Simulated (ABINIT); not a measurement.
# MgO (P6_3mc): a self-consistent loop beyond G0W0, cycle by cycle

Aim: iterate the self-energy on MgO (P6_3mc) and follow the gap from cycle to cycle.

Method: LDA and many-body steps on it, plane waves, in ABINIT 10.8.3.

## 1. Set-up

Symmetry: P6_3mc, No. 186, hexagonal system. The conventional cell has a = 3.308 Å, b = 3.308 Å, c = 4.983 Å, α = 90.00°, β = 90.00°, γ = 120.00°. Nearest to Mg lie 4 O at 1.97 to 1.99 Å. Nearest to O lie 4 Mg at 1.97 to 1.99 Å. Farther neighbours and most contacts between anions are not listed.

The cell and positions are those that the Materials Project relaxed with its own functionals (PBE, PBE+U or r2SCAN), kept fixed. This is not the form that MgO usually takes at ambient conditions.

## 2. Empty states on the mesh, 3×3×4 mesh, 251 bands

This step: ABINIT 10.8.3; DFT, LDA, plane waves, norm-conserving pseudopotentials.

The sums over transitions need many empty states on a uniform mesh; this step solves for them.

Contents of run.abi:

```
acell 3*1.0 Angstrom
rprim 
  3.307786986490 0.000000000027 0.000000000000
  -1.653893493269 2.864627560595 0.000000000000
  0.000000000000 0.000000000000 4.982881670000
ntypat 2
znucl 12 8
natom 4
typat 1 1 2 2
xred 
  0.333333333333 0.666666666667 0.002159740000
  0.666666666667 0.333333333333 0.502159740000
  0.333333333333 0.666666666667 0.402440260000
  0.666666666667 0.333333333333 0.902440260000
pp_dirpath "pseudos"
pseudos "Mg.upf, O.upf"
ecut 38
ngkpt 3 3 4
nshiftk 1
shiftk 0 0 0
kptopt 1
chksymbreak 0
irdden 1
istwfk *1
nband 251
prtvol 0
optdriver 6
gwr_task "HDIAGO"
paral_kgb 0
occopt 1
indata_prefix "in"
outdata_prefix "out"
tmpdata_prefix "tmp"
```

The run is started by

```console
$ OMP_NUM_THREADS=1 mpirun -n 8 abinit run.abi > log
```

Log:

```text
.Version 10.8.3 of ABINIT. v10.8.2 released Aug 2026.

 Symmetries : space group P6_3 m c (#186); Bravais hP (primitive hexag.)
[... echo of the input left out ...]
== DATASET  1 ==================================================================
-   mpi_nproc: 8, omp_nthreads: 1 (-1 if OMP is not activated)

--- !DatasetInfo
iteration_state: {dtset: 1, }
dimensions: {natom: 4, nkpt: 9, mband: 251, nsppol: 1, nspinor: 1, nspden: 1, mpw: 3588, }
cutoff_energies: {ecut:  38.0, pawecutdg:  -1.0, }
[...]
Direct band gap semiconductor
 Fundamental gap:     3.379 (eV)
   VBM:     1.988 (eV) at k: [ 0.0000E+00,  0.0000E+00,  0.0000E+00]
   CBM:     5.367 (eV) at k: [ 0.0000E+00,  0.0000E+00,  0.0000E+00]
 Direct gap:         3.379 (eV) at k: [ 0.0000E+00,  0.0000E+00,  0.0000E+00]

== END DATASET(S) ==============================================================
================================================================================

 -outvars: echo values of variables after computation  --------
           etotal      0.0000000000E+00
            nband         251
             nkpt           9
          spgroup         186
 [... the other variables as echoed above ...]

 Calculation completed.
```

It took 52 s on 8 MPI ranks of Arm Neoverse V2, shared host; peak memory 5.9 GiB.

Numbers from this step:

```
gap                                                           : 3.379 eV
k of the valence top                                          : 0, 0, 0
k of the conduction bottom                                    : 0, 0, 0
least direct gap                                              : 3.379 eV
k points computed                                             : 9
lowest point of the top converged band, above the valence top : 154.3283 eV
```

On this mesh the gap is 3.379 eV.

The density comes from a self-consistent run that is not shown.

## 3. Screening, 3×3×4 mesh, 243 bands, screening to 244.9 eV

The RPA dielectric matrix is built and inverted for each q.

This step: RPA screening on LDA, plane waves, norm-conserving pseudopotentials.

run.abi: that of step 2 with these lines changed.

```diff
@@ -22,10 +22,11 @@
 chksymbreak 0
-irdden 1
 istwfk *1
-nband 251
-prtvol 0
-optdriver 6
-gwr_task "HDIAGO"
-paral_kgb 0
 occopt 1
+irdwfk 1
+optdriver 3
+nband 243
+ecuteps 9
+inclvkb 2
+awtr 1
+symchi 1
 indata_prefix "in"
```

Log:

```text
.Version 10.8.3 of ABINIT. v10.8.2 released Aug 2026.

 Symmetries : space group P6_3 m c (#186); Bravais hP (primitive hexag.)
[... echo of the input left out ...]
== DATASET  1 ==================================================================
-   mpi_nproc: 8, omp_nthreads: 1 (-1 if OMP is not activated)

--- !DatasetInfo
iteration_state: {dtset: 1, }
dimensions: {natom: 4, nkpt: 9, mband: 243, nsppol: 1, nspinor: 1, nspden: 1, mpw: 3588, }
cutoff_energies: {ecut:  38.0, pawecutdg:  -1.0, }
electrons: {nelect:   3.20000000E+01, charge:   0.00000000E+00, occopt:   1.00000000E+00, tsmear:   1.00000000E-02, }

 SCREENING: Calculation of the susceptibility and dielectric matrices

 Based on a program developped by R.W. Godby, V. Olevano, G. Onida, and L. Reining.
 Incorporated in ABINIT by V. Olevano, G.-M. Rignanese, and M. Torrent.
.Using double precision arithmetic ; gwpc =  8

[... cell and pseudopotentials left out ...]
--------------------------------------------------------------------------------

 ==== K-mesh for the wavefunctions ====
 Number of points in the irreducible wedge :     9
[... list of points left out ...]
 Together with 12 symmetry operations and time-reversal symmetry
 yields    36 points in the full Brillouin Zone.

 ==== Q-mesh for the screening function ====
 Number of points in the irreducible wedge :     9
[... list of points left out ...]
 Together with 12 symmetry operations and time-reversal symmetry
 yields    36 points in the full Brillouin Zone.

 setmesh: FFT mesh size selected  =    24x   24x   40
          total number of points  =        23040

 vcoul_init : cutoff-mode = AUXILIARY_FUNCTION
 q-points for optical limit:   1
     1)      0.000010    0.000020    0.000030

- screening: taking advantage of time-reversal symmetry
- Maximum band index for partially occupied states nbvw = 16
- Remaining bands to be divided among processors   nbcw = 227
- Number of bands treated by each node ~28

 Number of electrons calculated from density =   32.0000; Expected =   32.0000
 average of density, n =  0.100431
 r_s =    1.3346
 omega_plasma =   30.5696 [eV]

 calculating chi0 at frequencies [eV] :
  1    0.000000E+00    0.000000E+00
  2    0.000000E+00    3.056956E+01

--------------------------------------------------------------------------------
  q-point number  1        q = ( 0.000000, 0.000000, 0.000000) [r.l.u.]
--------------------------------------------------------------------------------
[... chi0 elements left out ...]
 For q-point:  0.000010 0.000020 0.000030
  dielectric constant =   3.0819
  dielectric constant without local fields =   3.3361

  Average fulfillment of the sum rule on Im[epsilon] for q-point    1 :     77.94  [%]
[... wings left out ...]
  q-point number  2        q = ( 0.333333, 0.000000, 0.000000) [r.l.u.]
--------------------------------------------------------------------------------
[... chi0 elements left out ...]
  Average fulfillment of the sum rule on Im[epsilon] for q-point    2 :     81.90  [%]

 [... 7 further q-points ...]
```

The job ended after 51 s (8 MPI ranks; peak memory 2 GiB; 6.8 min of CPU time).

Numbers from this step:

```yaml
eps_infinity_with_local_fields_on_this_mesh_along_the_program_s_q_direction: 3.082
the_same_without_local_fields: 3.336
plasma_frequency: 30.57 eV
plane_waves_in_the_screening_matrix: 439
```

Local fields lower ε∞ by 8 %. On a Γ-centred mesh this coarse the value itself is usually too large, while a short band sum pulls it down.

## 4. G0W0

The self-energy is evaluated for the states that the input lists, and the levels follow from it, in one-shot runs by the linearised quasiparticle equation.

This step: G0W0 on LDA, plane waves, norm-conserving pseudopotentials.

run.abi: that of step 3 with these lines changed.

```diff
@@ -25,8 +25,17 @@
 irdwfk 1
-optdriver 3
+optdriver 4
 nband 243
+gwcalctyp 0
+ecutsigx 38
+symsigma 1
+nkptgw 2
+kptgw 
+  0.0000000000 0.0000000000 0.0000000000
+  0.0000000000 0.0000000000 0.5000000000
+bdgw 
+  14 18
+  13 18
 ecuteps 9
-inclvkb 2
-awtr 1
-symchi 1
+irdscr 1
+ppmodel 1
 indata_prefix "in"
```

Log:

```text
.Version 10.8.3 of ABINIT. v10.8.2 released Aug 2026.

 Symmetries : space group P6_3 m c (#186); Bravais hP (primitive hexag.)
[... echo of the input left out ...]
== DATASET  1 ==================================================================
-   mpi_nproc: 8, omp_nthreads: 1 (-1 if OMP is not activated)

--- !DatasetInfo
iteration_state: {dtset: 1, }
dimensions: {natom: 4, nkpt: 9, mband: 243, nsppol: 1, nspinor: 1, nspden: 1, mpw: 3588, }
cutoff_energies: {ecut:  38.0, pawecutdg:  -1.0, }
electrons: {nelect:   3.20000000E+01, charge:   0.00000000E+00, occopt:   1.00000000E+00, tsmear:   1.00000000E-02, }

 SIGMA: Calculation of the GW corrections

 Based on a program developped by R.W. Godby, V. Olevano, G. Onida, and L. Reining.
 Incorporated in ABINIT by V. Olevano, G.-M. Rignanese, and M. Torrent.
.Using double precision arithmetic ; gwpc =  8

[... cell and pseudopotentials left out ...]
--------------------------------------------------------------------------------

 ==== K-mesh for the wavefunctions ====
 Number of points in the irreducible wedge :     9
[... list of points left out ...]
 Together with 12 symmetry operations and time-reversal symmetry
 yields    36 points in the full Brillouin Zone.

 ==== Q-mesh for screening function ====
 Number of points in the irreducible wedge :     9
[... list of points left out ...]
 Together with 12 symmetry operations and time-reversal symmetry
 yields    36 points in the full Brillouin Zone.

 vcoul_init : cutoff-mode = AUXILIARY_FUNCTION
 q-points for optical limit:   1
     1)      0.000010    0.000020    0.000030
 setmesh: FFT mesh size selected  =    32x   32x   54
          total number of points  =        55296

 Number of electrons calculated from density =   32.0000; Expected =   32.0000
 average of density, n =  0.100431
 r_s =    1.3346
 omega_plasma =   30.5696 [eV]

 === KS Band Gaps ===
  >>>> For spin  1
   Minimum direct gap =   3.3793 [eV], located at k-point      :   0.0000  0.0000  0.0000
   Fundamental gap    =   3.3793 [eV], Top of valence bands at :   0.0000  0.0000  0.0000
                                       Bottom of conduction at :   0.0000  0.0000  0.0000
 SIGMA fundamental parameters:
 PLASMON POLE MODEL  1
 number of plane-waves for SigmaX                 3549
 number of plane-waves for SigmaC and W            439
 number of plane-waves for wavefunctions          3549
 number of bands                                   243
 number of independent spin polarizations            1
 number of spinorial components                      1
 number of k-points in IBZ                           9
 number of q-points in IBZ                           9
 number of symmetry operations                      12
 number of k-points in BZ                           36
 number of q-points in BZ                           36
 number of frequencies for dSigma/dE                 9
 frequency step for dSigma/dE [eV]                0.25
 number of omega for Sigma on real axis              0
 max omega for Sigma on real axis  [eV]           0.00
 zcut for avoiding poles [eV]                     0.10

 EPSILON^-1 parameters (SCR file):
 dimension of the eps^-1 matrix on file            439
 dimension of the eps^-1 matrix used               439
 number of plane-waves for wavefunctions          3549
 number of bands                                   243
 number of q-points in IBZ                           9
 number of frequencies                               2
 number of real frequencies                          1
 number of imag frequencies                          1

 matrix elements of self-energy operator (all in [eV])

 Perturbative Calculation

--- !SelfEnergy_ee
iteration_state: {dtset: 1, }
kpoint     : [   0.000,    0.000,    0.000, ]
spin       : 1
KS_gap     :    3.379
QP_gap     :    5.668
Delta_QP_KS:    2.288
data: !SigmaeeData |
     Band     E0 <VxcDFT>   SigX SigC(E0)      Z dSigC/dE  Sig(E)    E-E0       E
       14   1.542 -19.106 -24.535   3.807   0.790  -0.266 -20.388  -1.282   0.260
       15   1.542 -19.106 -24.535   3.807   0.790  -0.266 -20.388  -1.282   0.260
       16   1.988 -19.452 -24.498   3.595   0.792  -0.263 -20.601  -1.149   0.839
       17   5.367 -11.255  -6.887  -3.036   0.855  -0.169 -10.116   1.139   6.507
       18  10.323 -11.129  -5.519  -3.823   0.855  -0.169  -9.601   1.528  11.851

--- !SelfEnergy_ee
iteration_state: {dtset: 1, }
kpoint     : [   0.000,    0.000,    0.500, ]
spin       : 1
KS_gap     :    6.495
QP_gap     :    9.172
Delta_QP_KS:    2.677
data: !SigmaeeData |
     Band     E0 <VxcDFT>   SigX SigC(E0)      Z dSigC/dE  Sig(E)    E-E0       E
       13   1.365 -18.976 -24.465   3.837   0.790  -0.267 -20.280  -1.304   0.061
       14   1.365 -18.976 -24.465   3.837   0.790  -0.267 -20.280  -1.304   0.061
       15   1.365 -18.976 -24.465   3.837   0.790  -0.267 -20.280  -1.304   0.061
       16   1.365 -18.976 -24.465   3.837   0.790  -0.267 -20.280  -1.304   0.061
       17   7.860 -13.022  -8.208  -3.180   0.841  -0.190 -11.648   1.373   9.233
       18   7.860 -13.022  -8.208  -3.180   0.841  -0.190 -11.648   1.373   9.233

== END DATASET(S) ==============================================================
================================================================================

 -outvars: echo values of variables after computation  --------
           etotal      0.0000000000E+00
            nband         243
             nkpt           9
          spgroup         186
 [... the other variables as echoed above ...]

 Calculation completed.
```

Wall time 24 s (8 MPI ranks); peak memory 2.3 GiB; 3.2 min of CPU time.

Numbers from this step:

* G0W0 gap on the points computed: 5.668 eV
* starting gap on the mesh: 3.379 eV
* k of the valence top: 0, 0, 0
* k of the conduction bottom: 0, 0, 0
* Z at the valence top: 0.792
* Z at the conduction bottom: 0.855
* least direct G0W0 gap on the computed points: 5.668 eV

The gap on the mesh goes from 3.38 eV to 5.67 eV, a correction of +2.29 eV.

(Continued in part 2 of 2.)

[Paths, hosts, dates, memory and timing lines, banners, echoed tables and standing remarks are left out of the program output.]

[Logs are printed without paths, hosts, clocks, repeated set-up lines and the standing remarks that a program may print on its own settings, such as how far it seeks lower states.]

[Runs of the session that timed out or met a known fault of the program may be left out.]

[Hosts, paths, dates, database ids (printed as entryN), source tags and the programs' standing remarks are cut or masked in the printed files.]

[G0W0 gaps are taken among the corrected bands and points alone; a level outside them can change the order at an edge.]

[Where the unnamed code stands beside ABINIT at settings called matched, ABINIT's density can come from a denser mesh and the files from another edition; pairs whose starting gaps differed by over 0.03 eV were left out, so agreement reads better than it is.]
